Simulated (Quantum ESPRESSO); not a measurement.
# Bands by layer and vacuum level of monolayer T-ZrS2, strain -2 %, part 2 of 4

How far below the vacuum do the levels of monolayer T-ZrS2, strain -2 % lie, and where along the normal do they sit?

Quantum ESPRESSO 7.5; DFT, PBEsol, plane waves, ultrasoft GBRV pseudopotentials, scalar-relativistic.

So far, gap on the k-mesh (eV): step 2 (relaxing the atoms) 0.777.

**3. Self-consistent run**

The self-consistent run comes first.

The input, scf.in:

```
&control
  calculation = 'scf'
  prefix = 'pes'
  outdir = './tmp'
  pseudo_dir = './pp'
  tprnfor = .true.
/
&system
  ibrav = 0
  nat = 3
  ntyp = 2
  ecutwfc = 40.0
  ecutrho = 200.0
  occupations = 'smearing'
  nbnd = 20
  smearing = 'fd'
  degauss = 0.00147
/
&electrons
  conv_thr = 1.8e-08
  mixing_beta = 0.3
  electron_maxstep = 120
  mixing_mode = 'local-TF'
/
ATOMIC_SPECIES
S 32.0600 s_pbesol_v1.4.uspp.F.UPF
Zr 91.2240 zr_pbesol_v1.uspp.F.UPF
CELL_PARAMETERS angstrom
 3.557399070 0.000000000 0.000000000
 -1.778699540 3.080796530 0.000000000
 0.000000000 0.000000000 17.915641600
ATOMIC_POSITIONS crystal
S 0.333333330 0.666666670 0.582451810
Zr 0.000000000 0.000000000 0.500000000
S 0.666666670 0.333333330 0.417548190
K_POINTS automatic
12 12 1 0 0 0
```

The run is started by

```bash
$ OMP_NUM_THREADS=1 mpirun -n 4 pw.x -nk 4 -in scf.in > scf.out
```

Log:

```text
[banner, memory and clock lines left out]
Program PWSCF v.7.5 starts

          URL

     Message from routine setup:
     using ibrav=0 with symmetry is DISCOURAGED, use correct ibrav instead

     G-vector sticks info

     bravais-lattice index     =            0
     lattice parameter (alat)  =       6.7225  a.u.
     unit-cell volume          =    1325.0265 (a.u.)^3
     number of atoms/cell      =            3
     number of atomic types    =            2
     number of electrons       =        24.00
     number of Kohn-Sham states=           20
     kinetic-energy cutoff     =      40.0000  Ry
     charge density cutoff     =     200.0000  Ry
     scf convergence threshold =      1.8E-08
     mixing beta               =       0.3000
     number of iterations used =            8  local-TF  mixing
     Exchange-correlation= SLA  PW   PSX  PSC
                           (   1   4  10   8   0   0   0)

     celldm(1)=   6.722510  celldm(2)=   0.000000  celldm(3)=   0.000000
     celldm(4)=   0.000000  celldm(5)=   0.000000  celldm(6)=   0.000000

     crystal axes: (cart. coord. in units of alat)
               a(1) = (   1.000000   0.000000   0.000000 )
               a(2) = (  -0.500000   0.866025   0.000000 )
               a(3) = (   0.000000   0.000000   5.036163 )

     reciprocal axes: (cart. coord. in units 2 pi/alat)
               b(1) = (  1.000000  0.577351 -0.000000 )
               b(2) = (  0.000000  1.154701  0.000000 )
               b(3) = (  0.000000 -0.000000  0.198564 )

     PseudoPot. # 1 for S  read from file:
     ./pp/s_pbesol_v1.4.uspp.F.UPF
     Pseudo is Ultrasoft + core correction, Zval =  6.0
     Generated by new atomic code, or converted to UPF format
     Using radial grid of  907 points,  6 beta functions with:
                l(1) =   0
                l(2) =   0
                l(3) =   1
                l(4) =   1
                l(5) =   2
                l(6) =   2
     Q(r) pseudized with  8 coefficients,  rinner =    1.300   1.300   1.300
                                                       1.300   1.300

     PseudoPot. # 2 for Zr read from file:
     ./pp/zr_pbesol_v1.uspp.F.UPF
     Pseudo is Ultrasoft + core correction, Zval = 12.0
     Generated by new atomic code, or converted to UPF format
     Using radial grid of  887 points,  6 beta functions with:
                l(1) =   0
                l(2) =   0
                l(3) =   1
                l(4) =   1
                l(5) =   2
                l(6) =   2
     Q(r) pseudized with  6 coefficients,  rinner =    1.200   1.200   1.200
                                                       1.200   1.200

     atomic species   valence    mass     pseudopotential
     S                 6.00    32.06000     S ( 1.00)
     Zr               12.00    91.22400     Zr( 1.00)

     12 Sym. Ops., with inversion, found

   Cartesian axes

     site n.     atom                  positions (alat units)
         1        S      tau(   1) = (  -0.0000000   0.5773500   2.9333223  )
         2        Zr     tau(   2) = (   0.0000000   0.0000000   2.5180815  )
         3        S      tau(   3) = (   0.5000000   0.2886750   2.1028407  )

     number of k points=    19  Fermi-Dirac smearing, width (Ry)=  0.0015
                       cart. coord. in units 2pi/alat
        k(    1) = (   0.0000000   0.0000000   0.0000000), wk =   0.0138889
        k(    2) = (   0.0000000   0.0962251   0.0000000), wk =   0.0833333
        k(    3) = (   0.0000000   0.1924502   0.0000000), wk =   0.0833333
        k(    4) = (   0.0000000   0.2886753   0.0000000), wk =   0.0833333
        k(    5) = (   0.0000000   0.3849004   0.0000000), wk =   0.0833333
        k(    6) = (   0.0000000   0.4811254   0.0000000), wk =   0.0833333
        k(    7) = (   0.0000000  -0.5773505   0.0000000), wk =   0.0416667
        k(    8) = (   0.0833333   0.1443376   0.0000000), wk =   0.0833333
        k(    9) = (   0.0833333   0.2405627   0.0000000), wk =   0.1666667
        k(   10) = (   0.0833333   0.3367878   0.0000000), wk =   0.1666667
        k(   11) = (   0.0833333   0.4330129   0.0000000), wk =   0.1666667
        k(   12) = (   0.0833333   0.5292380   0.0000000), wk =   0.1666667
        k(   13) = (   0.1666667   0.2886753   0.0000000), wk =   0.0833333
        k(   14) = (   0.1666667   0.3849004   0.0000000), wk =   0.1666667
        k(   15) = (   0.1666667   0.4811254   0.0000000), wk =   0.1666667
        k(   16) = (   0.1666667   0.5773505   0.0000000), wk =   0.0833333
        k(   17) = (   0.2500000   0.4330129   0.0000000), wk =   0.0833333
        k(   18) = (   0.2500000   0.5292380   0.0000000), wk =   0.1666667
        k(   19) = (   0.3333333   0.5773505   0.0000000), wk =   0.0277778

     Dense  grid:    63189 G-vectors     FFT dimensions: (  32,  32, 160)

     Smooth grid:    45335 G-vectors     FFT dimensions: (  27,  27, 144)

     Initial potential from superposition of free atoms

     starting charge      23.9980, renormalised to      24.0000

     negative rho (up, down):  6.008E-02 0.000E+00
     Starting wfcs are   21 randomized atomic wfcs

     per-process dynamical memory:    53.1 Mb

     Self-consistent Calculation

     iteration #  1     ecut=    40.00 Ry     beta= 0.30
     Davidson diagonalization with overlap
     ethr =  1.00E-02,  avg # of iterations =  5.7

     Threshold (ethr) on eigenvalues was too large:
     Diagonalizing with lowered threshold

     Davidson diagonalization with overlap
     ethr =  6.35E-04,  avg # of iterations =  2.4

     negative rho (up, down):  5.989E-02 0.000E+00

     total energy              =    -147.52343053 Ry
     estimated scf accuracy    <       0.16083908 Ry

     iteration #  2     ecut=    40.00 Ry     beta= 0.30
     Davidson diagonalization with overlap
     ethr =  6.70E-04,  avg # of iterations =  1.1

     negative rho (up, down):  6.052E-02 0.000E+00

     total energy              =    -147.48279377 Ry
     estimated scf accuracy    <       0.09567865 Ry

     iteration #  3     ecut=    40.00 Ry     beta= 0.30
     Davidson diagonalization with overlap
     ethr =  3.99E-04,  avg # of iterations =  5.3

     negative rho (up, down):  6.157E-02 0.000E+00

     total energy              =    -147.49651599 Ry
     estimated scf accuracy    <       0.01327497 Ry

     iteration #  4     ecut=    40.00 Ry     beta= 0.30
     Davidson diagonalization with overlap
     ethr =  5.53E-05,  avg # of iterations =  5.9

     negative rho (up, down):  6.274E-02 0.000E+00

     total energy              =    -147.49475372 Ry
     estimated scf accuracy    <       0.00766097 Ry

     iteration #  5     ecut=    40.00 Ry     beta= 0.30
     Davidson diagonalization with overlap
     ethr =  3.19E-05,  avg # of iterations =  3.7

     negative rho (up, down):  6.208E-02 0.000E+00

     total energy              =    -147.49547877 Ry
     estimated scf accuracy    <       0.00168290 Ry

     iteration #  6     ecut=    40.00 Ry     beta= 0.30
     Davidson diagonalization with overlap
     ethr =  7.01E-06,  avg # of iterations =  6.4

     negative rho (up, down):  6.214E-02 0.000E+00

     total energy              =    -147.49524356 Ry
     estimated scf accuracy    <       0.00132123 Ry

     iteration #  7     ecut=    40.00 Ry     beta= 0.30
     Davidson diagonalization with overlap
     ethr =  5.51E-06,  avg # of iterations =  7.2

     negative rho (up, down):  6.282E-02 0.000E+00

     total energy              =    -147.49526964 Ry
     estimated scf accuracy    <       0.00082916 Ry

     iteration #  8     ecut=    40.00 Ry     beta= 0.30
     Davidson diagonalization with overlap
     ethr =  3.45E-06,  avg # of iterations =  5.3

     negative rho (up, down):  6.492E-02 0.000E+00

     total energy              =    -147.49513925 Ry
     estimated scf accuracy    <       0.00057719 Ry

     iteration #  9     ecut=    40.00 Ry     beta= 0.30
     Davidson diagonalization with overlap
     ethr =  2.40E-06,  avg # of iterations =  8.3

     negative rho (up, down):  6.324E-02 0.000E+00

     total energy              =    -147.49525133 Ry
     estimated scf accuracy    <       0.00014597 Ry

     iteration # 10     ecut=    40.00 Ry     beta= 0.30
     Davidson diagonalization with overlap
     ethr =  6.08E-07,  avg # of iterations =  7.6

     negative rho (up, down):  6.288E-02 0.000E+00

     total energy              =    -147.49526922 Ry
     estimated scf accuracy    <       0.00001053 Ry

     iteration # 11     ecut=    40.00 Ry     beta= 0.30
     Davidson diagonalization with overlap
     ethr =  4.39E-08,  avg # of iterations =  4.3

     negative rho (up, down):  6.234E-02 0.000E+00

     total energy              =    -147.49527145 Ry
     estimated scf accuracy    <       0.00000350 Ry

     iteration # 12     ecut=    40.00 Ry     beta= 0.30
     Davidson diagonalization with overlap
     ethr =  1.46E-08,  avg # of iterations =  7.3

     negative rho (up, down):  6.239E-02 0.000E+00

     total energy              =    -147.49527215 Ry
     estimated scf accuracy    <       0.00000032 Ry

     iteration # 13     ecut=    40.00 Ry     beta= 0.30
     Davidson diagonalization with overlap
     ethr =  1.34E-09,  avg # of iterations =  2.3

     negative rho (up, down):  6.239E-02 0.000E+00

     total energy              =    -147.49527221 Ry
     estimated scf accuracy    <       0.00000021 Ry

     iteration # 14     ecut=    40.00 Ry     beta= 0.30
     Davidson diagonalization with overlap
     ethr =  8.64E-10,  avg # of iterations =  1.9

     negative rho (up, down):  6.239E-02 0.000E+00

     End of self-consistent calculation

          k = 0.0000 0.0000 0.0000 (  5649 PWs)   bands (ev):

   -50.3145 -28.4621 -28.2592 -28.2592 -14.3727 -13.1533  -5.7973  -4.3339
    -4.3339  -2.7946  -1.6352  -1.6352  -0.0403  -0.0403   0.7093   3.5980
     3.5980   3.8495   4.2477   4.5925

          k = 0.0000 0.0962 0.0000 (  5663 PWs)   bands (ev):

   -50.3125 -28.4565 -28.2846 -28.2646 -14.2909 -13.1618  -5.6953  -4.5480
    -4.2884  -2.5789  -2.1724  -1.8714   0.0218   0.2433   0.8316   3.2167
     3.5555   4.0418   4.4326   4.8760

          k = 0.0000 0.1925 0.0000 (  5654 PWs)   bands (ev):

   -50.3071 -28.4413 -28.3529 -28.2792 -14.0635 -13.1831  -5.4192  -4.8914
    -4.1822  -3.2057  -2.2951  -2.2732  -0.1084   0.7729   1.1527   2.8414
     3.5142   4.4807   4.8512   5.3544

          k = 0.0000 0.2887 0.0000 (  5648 PWs)   bands (ev):

   -50.2997 -28.4470 -28.4178 -28.2990 -13.7523 -13.1958  -5.2860  -4.8924
    -4.1986  -4.1000  -2.5545  -2.3323  -0.3835   1.2501   1.5089   3.0013
     3.6031   5.0420   5.3861   5.9551

          k = 0.0000 0.3849 0.0000 (  5656 PWs)   bands (ev):

   -50.2923 -28.5357 -28.3977 -28.3188 -13.5088 -13.1123  -5.5878  -4.9316
    -4.3276  -4.1143  -2.6906  -2.6374  -0.6296   1.6109   1.8590   3.6979
     3.8120   5.3057   5.8149   6.1087

          k = 0.0000 0.4811 0.0000 (  5678 PWs)   bands (ev):

   -50.2869 -28.6003 -28.3821 -28.3332 -13.4537 -12.9014  -6.0844  -4.8632
    -4.1805  -4.1401  -2.9969  -2.6084  -0.7876   1.8716   2.2115   4.0093
     4.5634   4.7887   5.5264   6.7478

          k = 0.0000-0.5774 0.0000 (  5690 PWs)   bands (ev):

   -50.2849 -28.6238 -28.3763 -28.3384 -13.4524 -12.7977  -6.2942  -4.6818
    -4.2638  -4.2131  -3.0225  -2.5850  -0.8478   1.9775   2.4015   4.0870
     4.4380   4.9566   5.5784   6.7391

          k = 0.0833 0.1443 0.0000 (  5663 PWs)   bands (ev):

   -50.3088 -28.4460 -28.3301 -28.2758 -14.1358 -13.1771  -5.5009  -4.8083
    -4.2290  -2.8192  -2.3501  -2.2975   0.2688   0.2898   1.1185   2.9781
     3.3857   4.3607   4.7235   5.2246

          k = 0.0833 0.2406 0.0000 (  5651 PWs)   bands (ev):

[...]
3.3112   4.8410   5.2160   5.7724

          k = 0.0833 0.3368 0.0000 (  5655 PWs)   bands (ev):

[...]
3.6925   5.4395   5.7685   6.3241

          k = 0.0833 0.4330 0.0000 (  5652 PWs)   bands (ev):

[...]
4.3697   5.4137   5.9000   6.3647

          k = 0.0833 0.5292 0.0000 (  5677 PWs)   bands (ev):

[...]
4.8698   4.9321   5.7179   7.1359

          k = 0.1667 0.2887 0.0000 (  5661 PWs)   bands (ev):

[...]
3.5916   5.3599   5.7618   6.3076

          k = 0.1667 0.3849 0.0000 (  5653 PWs)   bands (ev):

[...]
4.2689   5.9511   6.2594   6.6244

          k = 0.1667 0.4811 0.0000 (  5655 PWs)   bands (ev):

[...]
4.7095   5.8024   6.2602   6.8246

          k = 0.1667 0.5774 0.0000 (  5668 PWs)   bands (ev):

   -50.2832 -28.5919 -28.3976 -28.3718 -13.3064 -12.8735  -5.9555  -5.0088
    -4.1547  -3.9792  -3.6324  -3.0793   0.0043   1.8135   1.9745   3.4719
     4.7183   5.6061   6.3023   7.4411

          k = 0.2500 0.4330 0.0000 (  5655 PWs)   bands (ev):

   -50.2849 -28.5535 -28.4129 -28.3757 -13.1880 -13.0876  -5.5092  -5.1530
    -4.2486  -3.9685  -3.8885  -2.9593   0.5672   0.9761   2.1597   3.1345
     4.6347   6.4487   6.4817   6.8234

          k = 0.2500 0.5292 0.0000 (  5660 PWs)   bands (ev):

   -50.2822 -28.5560 -28.4494 -28.3692 -13.1686 -12.9717  -5.5719  -5.1522
    -4.4965  -3.8982  -3.7760  -3.2293   0.5740   1.3894   1.8762   3.3815
     4.4234   6.5155   6.7671   7.1979

          k = 0.3333 0.5774 0.0000 (  5643 PWs)   bands (ev):

   -50.2812 -28.5101 -28.5101 -28.3666 -13.0468 -13.0468  -5.2016  -5.2016
    -5.0157  -3.7233  -3.7233  -3.4456   0.8813   1.4813   1.4813   3.8316
     3.8316   6.8348   7.5367   7.5367

     the Fermi energy is    -1.2513 ev

!    total energy              =    -147.49527221 Ry
     estimated scf accuracy    <       0.00000002 Ry
     smearing contrib. (-TS)   =      -0.00000000 Ry
     internal energy E=F+TS    =    -147.49527221 Ry

     The total energy is F=E-TS. E is the sum of the following terms:
     one-electron contribution =    -643.94507066 Ry
     hartree contribution      =     322.57753411 Ry
     xc contribution           =     -34.44467149 Ry
     ewald contribution        =     208.31693582 Ry

     convergence has been achieved in  14 iterations

     negative rho (up, down):  6.239E-02 0.000E+00

     Forces acting on atoms (cartesian axes, Ry/au):

     atom    1 type  1   force =     0.00000000   -0.00000000    0.00263354
     atom    2 type  2   force =    -0.00000000    0.00000000    0.00000000
     atom    3 type  1   force =     0.00000000    0.00000000   -0.00263354

     Total force =     0.003724     Total SCF correction =     0.000313

     XML data file, charge density, pseudopotentials, collected wavefunctions

                                        0.00s GPU  (     480 calls)
```

Wall time 29 s (4 MPI ranks of Intel Xeon at 2.70GHz, shared host).

This step gave:

```
free energy       : -2006.7754 eV
Fermi energy      : -1.251 eV
gap on the k-mesh : 0.7874 eV
```

**4. Planar potential and vacuum level**

pp.x writes the bare plus Hartree potential and average.x takes its planar mean, whose flat part in the vacuum is the vacuum level.

The input, pp.in:

```
&inputpp
  prefix = 'pes'
  outdir = './tmp'
  filplot = 'v.dat'
  plot_num = 11
/
```

The input, average.in:

```
1
v.dat
1.0
400
3
3.779
```

The run is started by

```bash
$ OMP_NUM_THREADS=1 pp.x -in pp.in > pp.out
$ OMP_NUM_THREADS=1 average.x < average.in > average.out
```

Log:

```text
[banner, memory and clock lines left out]
Program POST-PROC v.7.5 starts

          URL

     ./tmp/pes.save/

     IMPORTANT: XC functional enforced from input :
     Exchange-correlation= PBESOL
                           (   1   4  10   8   0   0   0)
     Any further DFT definition will be discarded
     Please, verify this is what you really want

     G-vector sticks info

     negative rho (up, down):  6.239E-02 0.000E+00

     Calling punch_plot, plot_num =  11
     Writing data to file  v.dat
     Message from routine chdens:
     namelist plot not found or invalid, exiting
```

It took 3.9 s on 1 MPI rank.

This step gave:

- ionisation potential, upper face: 6.222 eV
- upper vacuum level less the lowest empty level (Kohn–Sham affinity): 5.435 eV
- ionisation potential, lower face: 6.222 eV

From the valence-band maximum. Table of planar mean, electrostatic potential by z:

| z (Å) | planar mean, electrostatic potential (eV) |
| --- | --- |
| 0.0 | 6.22 |
| 0.5 | 6.22 |
| 1.0 | 6.22 |
| 1.5 | 6.22 |
| 2.0 | 6.22 |
| 2.5 | 6.22 |
| 3.0 | 6.22 |
| 3.5 | 6.22 |
| 4.0 | 6.22 |
| 4.5 | 6.22 |
| 5.0 | 6.21 |
| 5.5 | 6.15 |
| 6.0 | 5.86 |
| 6.5 | 4.38 |
| 7.0 | -2.27 |
| 7.5 | -9.84 |
| 8.0 | -6.19 |
| 8.5 | -12.3 |
| 9.0 | -21.2 |
| 9.5 | -10.0 |
| 10.0 | -6.99 |
| 10.5 | -9.41 |
| 11.0 | -0.515 |
| 11.5 | 4.82 |
| 12.0 | 5.95 |
| 12.5 | 6.17 |
| 13.0 | 6.21 |
| 13.5 | 6.22 |
| 14.0 | 6.22 |
| 14.5 | 6.22 |
| 15.0 | 6.22 |
| 15.5 | 6.22 |
| 16.0 | 6.22 |
| 16.5 | 6.22 |
| 17.0 | 6.22 |
| 17.5 | 6.22 |

[end of part 2 of 4]

[Logs are printed without paths, hosts, clocks, repeated set-up lines and the standing remarks that a program may print on its own settings, such as how far it seeks lower states.]

[Hosts, paths, dates, database ids (printed as entryN), source tags and the programs' standing remarks are cut or masked in the printed files.]

[Maps of the electrostatic potential energy from the unnamed code leave out the sawtooth potential of an applied field or a dipole correction, so their vacuum need not be flat; work functions include it.]
